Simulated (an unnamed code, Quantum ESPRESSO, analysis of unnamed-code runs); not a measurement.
Entries from a set of simulations; values are calculated unless marked as measured.

### How SiC (F-43m) screens a charge (Quantum ESPRESSO)

The structure is cubic, space group F-43m (No. 216). The conventional cell has a = 4.356 Å, b = 4.356 Å, c = 4.356 Å, α = 90.00°, β = 90.00°, γ = 90.00°. Nearest to Si lie 4 C at 1.89 Å. Nearest to C lie 4 Si at 1.89 Å. Farther neighbours are not listed.

```yaml
method: Quantum ESPRESSO plane-wave DFT, PBEsol, GBRV 1.5 PBEsol potentials; DFPT dielectric tensors, Born charges and zone-centre modes of the host (and 1 further level or step)
program: Quantum ESPRESSO 7.5
settings_of_one_run: pp set GBRV 1.5 PBEsol, k points 10x10x10 Gamma-centred, cutoff 544.228 eV, 8 bands, potential files C: c_pbesol_v1.2.uspp.F.UPF, Si: si_pbesol_v1.uspp.F.UPF, valence C: 4.0, Si: 4.0 e, potential kinds C: us, Si: us, cell from relaxed with Quantum ESPRESSO at this level in an earlier run
cost: 2 runs, 30 s in all on 4 MPI ranks of Intel Xeon Platinum 8488C (Sapphire Rapids), shared host (the runs of this entry)
electronic_dielectric_constant_mean: 7.08
static_dielectric_constant_mean: 10.45
lowest_optical_mode: 789 cm⁻¹
highest_optical_mode_without_the_long_range_field: 789 cm⁻¹
```

The electrons alone screen by 7.08 on average and the ions raise this to 10.45, so the ions give 32 % of the static constant. All optical modes are real, so the cell is stable against zone-centre distortions; other wavevectors weren't tested.

[Logs are printed without paths, hosts, clocks, repeated set-up lines and the standing remarks that a program may print on its own settings, such as how far it seeks lower states.]

[Hosts, paths, dates, database ids (printed as entryN), source tags and the programs' standing remarks are cut or masked in the printed files.]
